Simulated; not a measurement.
# Preparing CaAl2SiO6 (C2) as a host crystal, part 3 of 4

Aim: the runs on the perfect crystal CaAl2SiO6 (C2) that a defect calculation needs first.

Plane-wave PAW DFT, PBEsol; relaxation of the host's cell and atoms; PAW set soft_1 (the session's first sound run).

So far. Step 3 (Dielectric tensors of the host): The principal values of the electronic dielectric tensor are 3.15, 3.19 and 3.29. The principal values of the static dielectric tensor are 8.94, 9.52 and 9.96.

## 6. Defect free supercell relaxed from its symmetric sites

This cell, the one that will hold the defects, is built from the relaxed host. Its coarser k-points can move the atoms a little, so it is relaxed from the symmetric sites, as the reference for the test of stability.

This step: plane-wave PAW DFT, PBEsol; relaxation of the defect-free supercell from its symmetric sites; PAW set soft_1.

Contents of pristine.symmetric/input.yaml:

```yaml
crystal:
  lattice:
    - [4.8125973616, -4.3113314834, 0.0068615684]
    - [4.8125973616, 4.3113314834, 0.0068615684]
    - [-2.9136820839, 0.0, 10.145623482]
  atoms:
    - { symbol: Ca, position: [0.3118398546, 0.6881601454, 0.0] }
    - { symbol: Ca, position: [0.6880770581, 0.3119229419, 0.25] }
    - { symbol: Al, position: [0.3848771246, 0.1853066669, 0.481190245] }
    - { symbol: Al, position: [0.8146933331, 0.6151228754, 0.018809755] }
    - { symbol: Al, position: [0.9112236237, 0.0887763763, 0.0] }
    - { symbol: Al, position: [0.0898031068, 0.9101968932, 0.25] }
    - { symbol: Si, position: [0.6130533011, 0.8055639368, 0.2664856427] }
    - { symbol: Si, position: [0.1944360632, 0.3869466989, 0.2335143572] }
    - { symbol: O, position: [0.1788532455, 0.0118181965, 0.4316840955] }
    - { symbol: O, position: [0.6437688049, 0.1002924557, 0.0375146412] }
    - { symbol: O, position: [0.3732243045, 0.3429620597, 0.36193747] }
    - { symbol: O, position: [0.9881818035, 0.8211467545, 0.0683159045] }
    - { symbol: O, position: [0.8997075443, 0.3562311951, 0.4624853588] }
    - { symbol: O, position: [0.6570379403, 0.6267756955, 0.13806253] }
    - { symbol: O, position: [0.8049743813, 0.9696755135, 0.3087568071] }
    - { symbol: O, position: [0.3733509694, 0.9048606044, 0.2219174548] }
    - { symbol: O, position: [0.6187650259, 0.6713323669, 0.3821684342] }
    - { symbol: O, position: [0.0303244865, 0.1950256187, 0.191243193] }
    - { symbol: O, position: [0.0951393956, 0.6266490306, 0.2780825452] }
    - { symbol: O, position: [0.3286676331, 0.3812349741, 0.1178315658] }
    - { symbol: Ca, position: [0.3118398546, 0.6881601454, 0.5] }
    - { symbol: Ca, position: [0.6880770581, 0.3119229419, 0.75] }
    - { symbol: Al, position: [0.3848771246, 0.1853066669, 0.981190245] }
    - { symbol: Al, position: [0.8146933331, 0.6151228754, 0.518809755] }
    - { symbol: Al, position: [0.9112236237, 0.0887763763, 0.5] }
    - { symbol: Al, position: [0.0898031068, 0.9101968932, 0.75] }
    - { symbol: Si, position: [0.6130533011, 0.8055639368, 0.7664856428] }
    - { symbol: Si, position: [0.1944360632, 0.3869466989, 0.7335143572] }
    - { symbol: O, position: [0.1788532455, 0.0118181965, 0.9316840955] }
    - { symbol: O, position: [0.6437688049, 0.1002924557, 0.5375146412] }
    - { symbol: O, position: [0.3732243045, 0.3429620597, 0.86193747] }
    - { symbol: O, position: [0.9881818035, 0.8211467545, 0.5683159045] }
    - { symbol: O, position: [0.8997075443, 0.3562311951, 0.9624853588] }
    - { symbol: O, position: [0.6570379403, 0.6267756955, 0.63806253] }
    - { symbol: O, position: [0.8049743813, 0.9696755135, 0.808756807] }
    - { symbol: O, position: [0.3733509694, 0.9048606044, 0.7219174548] }
    - { symbol: O, position: [0.6187650259, 0.6713323669, 0.8821684342] }
    - { symbol: O, position: [0.0303244865, 0.1950256187, 0.691243193] }
    - { symbol: O, position: [0.0951393956, 0.6266490306, 0.7780825452] }
    - { symbol: O, position: [0.3286676331, 0.3812349741, 0.6178315658] }
basis:
  ecutwfc: 420
  xc_grid: 2
hamiltonian:
  xc: pbesol
  pseudopotentials: { kind: paw, paw: { folder: soft_1 }, xc_functional: pbe }
kpoints:
  mp_grid: { grid: [1, 1, 1], shift: [0.25, 0.25, 0.25] }
scf:
  occupations: { method: fermi_dirac, width: 0.01 }
  max_iter: 80
output:
  forces: true
relax:
  f_tol: 0.01
  max_steps: 60
  escape_saddle: false
checkpoint:
  write: "../pristine.symmetric.run"
  compress: false
  write_wavefunctions: false
  write_every: 100000
```

On the command line:

```console
dft run input.yaml --threads 4 --pin off --max-ram 15073MiB --backend cpu --events-out ev --progress --plain --runs-dir out
```

Numbers of over 12 decimals in the logs are rounded to 6 here.

Output:

```text
[...]
Crystal: 40 atoms, lattice volume = 421.189 Å³
Basis set: ecut = 420 eV, 8233 PW (Γ), exchange–correlation on 90×90×144 points (8 copies of the dense FFT grid, shifted against one another)
Bands: 152, of which v1, the nominal top of the filled ones, is band 112 counted from 1 (111 counted from 0)
Symmetry: 4 space group operations
[...]
k-points: 1
[...]
SCF iter   1: F=—  HF=-27397.329611 eV  |F-HF|=—  |Δ(HF+E_count)|=         —  Δρ=9.19e-2  dr2=5.21e1  ethr=3.10e-3  ⟨swp⟩=8.0  Hψ=770  notcnv=0  defer=18
[...]
SCF iter   9: F=-27379.511388 eV  HF=-27379.511388 eV  |F-HF|=8.46e-8  |Δ(HF+E_count)|=   6.10e-6  Δρ=1.96e-5  dr2=1.15e-6  ethr=1.12e-9  ⟨swp⟩=3.0  Hψ=583  notcnv=0
SCF 1 converged in 9 iterations: F = -27379.511388 eV  dr2 = 1.15e-6
[...]
relax step   1: F+E_penalty+E_count = -27379.51138807 eV  Δ(F+E_penalty+E_count) = +0.000e0 eV  max|allowed force component| = 5.324e-2 eV/Å  Δτ_max = 0.0000 Å  (9 SCF iters, dr2 threshold 2.50e-6 eV, accepted)
[...]
relax step   2: F+E_penalty+E_count = -27379.51290437 eV  Δ(F+E_penalty+E_count) = -1.516e-3 eV  max|allowed force component| = 3.234e-2 eV/Å  Δτ_max = 0.0033 Å  (5 SCF iters, dr2 threshold 1.77e-7 eV, accepted)
relax step   3: F+E_penalty+E_count = -27379.51441192 eV  Δ(F+E_penalty+E_count) = -1.508e-3 eV  max|allowed force component| = 4.210e-2 eV/Å  Δτ_max = 0.0091 Å  (6 SCF iters, accepted)
relax step   4: F+E_penalty+E_count = -27379.51448942 eV  Δ(F+E_penalty+E_count) = -7.750e-5 eV  max|allowed force component| = 3.780e-2 eV/Å  Δτ_max = 0.0066 Å  (5 SCF iters, dr2 threshold 6.54e-7 eV, accepted)
relax step   5: F+E_penalty+E_count = -27379.51491604 eV  Δ(F+E_penalty+E_count) = -4.266e-4 eV  max|allowed force component| = 5.738e-3 eV/Å  Δτ_max = 0.0033 Å  (4 SCF iters, dr2 threshold 1.15e-6 eV, accepted)
[...]
SCF iter   3: F=-27379.514916 eV  HF=-27379.514916 eV  |F-HF|=1.37e-8  |Δ(HF+E_count)|=   2.21e-8  Δρ=3.50e-6  dr2=4.20e-8  ethr=4.46e-11  ⟨swp⟩=4.0  Hψ=442  notcnv=0
SCF 6 converged in 3 iterations: F = -27379.514916 eV  dr2 = 4.20e-8
relax step   6: F+E_penalty+E_count = -27379.51491611 eV  Δ(F+E_penalty+E_count) = -7.919e-8 eV  max|allowed force component| = 5.775e-3 eV/Å  Δτ_max = 0.0000 Å  (3 SCF iters, accepted)
SCF converged after 3 iterations
Free energy (F): -27379.514916 eV
[...]
Internal energy: -27379.514916 eV  (E = F + TS)
E sigma→0 (E₀):  -27379.514916 eV
Fermi energy:    9.538739 eV
[...]
--- Forces (eV/Å), atoms counted from 1 ---
  atom   1  Ca    -0.00000000     0.00134016     0.00000000
  atom   2  Ca     0.00000000     0.00096676     0.00000000
  atom   3  Al    -0.00406961     0.00099751    -0.00148064
  atom   4  Al     0.00406961     0.00099751     0.00148064
  atom   5  Al    -0.00000000    -0.00577604     0.00000000
  atom   6  Al     0.00000000    -0.00144825    -0.00000000
  atom   7  Si     0.00005506    -0.00218933    -0.00304297
  atom   8  Si    -0.00005506    -0.00218933     0.00304297
  atom   9  O      0.00143360     0.00252649    -0.00067362
  atom  10  O      0.00258009     0.00145520     0.00041322
  atom  11  O      0.00272809    -0.00089452    -0.00020047
  atom  12  O     -0.00143360     0.00252649     0.00067362
  atom  13  O     -0.00258009     0.00145520    -0.00041322
  atom  14  O     -0.00272809    -0.00089452     0.00020047
  atom  15  O     -0.00211563     0.00200638     0.00137330
  atom  16  O      0.00234388    -0.00123435     0.00054208
  atom  17  O     -0.00143686    -0.00022201    -0.00022298
  atom  18  O      0.00211563     0.00200638    -0.00137330
  atom  19  O     -0.00234388    -0.00123435    -0.00054208
  atom  20  O      0.00143686    -0.00022201     0.00022298
  atom  21  Ca    -0.00000000     0.00134016     0.00000000
  atom  22  Ca     0.00000000     0.00096676     0.00000000
  atom  23  Al    -0.00406961     0.00099751    -0.00148064
  atom  24  Al     0.00406961     0.00099751     0.00148064
  atom  25  Al    -0.00000000    -0.00577604     0.00000000
  atom  26  Al     0.00000000    -0.00144825    -0.00000000
  atom  27  Si     0.00005506    -0.00218933    -0.00304297
  atom  28  Si    -0.00005506    -0.00218933     0.00304297
  atom  29  O      0.00143360     0.00252649    -0.00067362
  atom  30  O      0.00258009     0.00145520     0.00041322
  atom  31  O      0.00272809    -0.00089452    -0.00020047
  atom  32  O     -0.00143360     0.00252649     0.00067362
  atom  33  O     -0.00258009     0.00145520    -0.00041322
  atom  34  O     -0.00272809    -0.00089452     0.00020047
  atom  35  O     -0.00211563     0.00200638     0.00137330
  atom  36  O      0.00234388    -0.00123435     0.00054208
  atom  37  O     -0.00143686    -0.00022201    -0.00022298
  atom  38  O      0.00211563     0.00200638    -0.00137330
  atom  39  O     -0.00234388    -0.00123435    -0.00054208
  atom  40  O      0.00143686    -0.00022201     0.00022298
  max |Σ_I F_I| component: 5.32e-5 eV/Å
--- Relaxed structure (6 steps of the walk, 6 accepted, 0 SCFs on fresh bases) ---
  F+E_penalty+E_count = -27379.51491611 eV   max|allowed force component| = 5.775e-3 eV/Å
  atoms:
    - { symbol: Ca, position: [0.311756, 0.688244, 1.0842021724855044e-19] }
    - { symbol: Ca, position: [0.688095, 0.311905, 0.250000] }
    - { symbol: Al, position: [0.384590, 0.185059, 0.481228] }
    - { symbol: Al, position: [0.814941, 0.615410, 0.018772] }
    - { symbol: Al, position: [0.911506, 0.088494, 1.0842021724855044e-19] }
    - { symbol: Al, position: [0.089489, 0.910511, 0.250000] }
    - { symbol: Si, position: [0.613283, 0.805803, 0.266325] }
    - { symbol: Si, position: [0.194197, 0.386717, 0.233675] }
    - { symbol: O, position: [0.178595, 0.011506, 0.431820] }
    - { symbol: O, position: [0.643621, 0.099587, 0.036463] }
    - { symbol: O, position: [0.371969, 0.344287, 0.362844] }
    - { symbol: O, position: [0.988494, 0.821405, 0.068180] }
    - { symbol: O, position: [0.900413, 0.356379, 0.463537] }
    - { symbol: O, position: [0.655713, 0.628031, 0.137156] }
    - { symbol: O, position: [0.805221, 0.969912, 0.308351] }
    - { symbol: O, position: [0.373498, 0.905640, 0.223155] }
    - { symbol: O, position: [0.620263, 0.670092, 0.381326] }
    - { symbol: O, position: [0.030088, 0.194779, 0.191649] }
    - { symbol: O, position: [0.094360, 0.626502, 0.276845] }
    - { symbol: O, position: [0.329908, 0.379737, 0.118674] }
    - { symbol: Ca, position: [0.311756, 0.688244, 0.5] }
    - { symbol: Ca, position: [0.688095, 0.311905, 0.750000] }
    - { symbol: Al, position: [0.384590, 0.185059, 0.981228] }
    - { symbol: Al, position: [0.814941, 0.615410, 0.518772] }
    - { symbol: Al, position: [0.911506, 0.088494, 0.5] }
    - { symbol: Al, position: [0.089489, 0.910511, 0.750000] }
    - { symbol: Si, position: [0.613283, 0.805803, 0.766325] }
    - { symbol: Si, position: [0.194197, 0.386717, 0.733675] }
    - { symbol: O, position: [0.178595, 0.011506, 0.931820] }
    - { symbol: O, position: [0.643621, 0.099587, 0.536463] }
    - { symbol: O, position: [0.371969, 0.344287, 0.862844] }
    - { symbol: O, position: [0.988494, 0.821405, 0.568180] }
    - { symbol: O, position: [0.900413, 0.356379, 0.963537] }
    - { symbol: O, position: [0.655713, 0.628031, 0.637156] }
    - { symbol: O, position: [0.805221, 0.969912, 0.808351] }
    - { symbol: O, position: [0.373498, 0.905640, 0.723155] }
    - { symbol: O, position: [0.620263, 0.670092, 0.881326] }
    - { symbol: O, position: [0.030088, 0.194779, 0.691649] }
    - { symbol: O, position: [0.094360, 0.626502, 0.776845] }
    - { symbol: O, position: [0.329908, 0.379737, 0.618674] }
```

Wall time 14 s (4 threads of Arm Neoverse V1, shared host); peak memory 0.67 GiB.

The steps of the relaxation:

```tsv
step	energy less that of the first step (eV)	largest force component (eV/Å)
1	0.0000	0.0532
2	-0.0015	0.0323
3	-0.0030	0.0421
4	-0.0031	0.0378
5	-0.0035	0.0057
6	-0.0035	0.0058
```

The run keeps the 4 symmetry operations that it works with, so distortions that break them were not tested.

The atoms that moved most (Å):

```tsv
atom	dx	dy	dz	length
O17	0.004	-0.012	-0.009	0.015
O40	-0.004	-0.012	0.009	0.015
O20	-0.004	-0.012	0.009	0.015
O37	0.004	-0.012	-0.009	0.015
O31	-0.002	0.011	0.009	0.015
O14	0.002	0.011	-0.009	0.015
O11	-0.002	0.011	0.009	0.015
O34	0.002	0.011	-0.009	0.015
```

Final coordinates:

```xyz
40
Lattice="4.8126 -4.3113 0.0069 4.8126 4.3113 0.0069 -2.9137 0.0000 10.1456" Properties=species:S:1:pos:R:3 pbc="T T T"
Ca    4.8126    1.6232    0.0069
Ca    4.0842   -1.6219    2.5433
Al    1.3393   -0.8602    4.8863
Al    6.8290   -0.8602    0.2003
Al    4.8126   -3.5483    0.0069
Al    4.0842    3.5397    2.5433
Si    6.0535    0.8300    2.7118
Si    2.1148    0.8300    2.3748
O    -0.3433   -0.7204    4.3824
O     3.4705   -2.3455    0.3750
O     2.3898   -0.1193    3.6862
O     8.5117   -0.7204    0.7041
O     4.6978   -2.3455    4.7115
O     5.7785   -0.1193    1.4003
O     7.6446    0.7100    3.1406
O     5.5058    2.2942    2.2728
O     5.0989    0.2148    3.8776
O     0.5238    0.7100    1.9459
O     2.6626    2.2942    2.8137
O     3.0695    0.2148    1.2089
Ca    3.3558    1.6232    5.0797
Ca    2.6273   -1.6219    7.6161
Al   -0.1175   -0.8602    9.9591
Al    5.3722   -0.8602    5.2731
Al    3.3558   -3.5483    5.0797
Al    2.6273    3.5397    7.6161
Si    4.5967    0.8300    7.7846
Si    0.6580    0.8300    7.4476
O    -1.8001   -0.7204    9.4552
O     2.0137   -2.3455    5.4479
O     0.9330   -0.1193    8.7590
O     7.0548   -0.7204    5.7770
O     3.2410   -2.3455    9.7843
O     4.3217   -0.1193    6.4732
O     6.1877    0.7100    8.2134
O     4.0489    2.2942    7.3456
O     3.6421    0.2148    8.9505
O    -0.9330    0.7100    7.0187
O     1.2057    2.2942    7.8865
O     1.6126    0.2148    6.2817
```

First to last step the energy falls by 0.004 eV; the largest move, 0.015 Å, is that of O17 and 3 other atoms alike.

(Continued in part 4 of 4.)

[Logs are printed without paths, hosts, clocks, repeated set-up lines and the standing remarks that a program may print on its own settings, such as how far it seeks lower states.]

[Hosts, paths, dates, database ids (printed as entryN), source tags and the programs' standing remarks are cut or masked in the printed files.]

[Runs of the host that timed out are not shown.]

[For some hosts the program warned that the k-mesh of the response run may be too coarse for force constants and the static dielectric constant; such warnings are not always shown.]
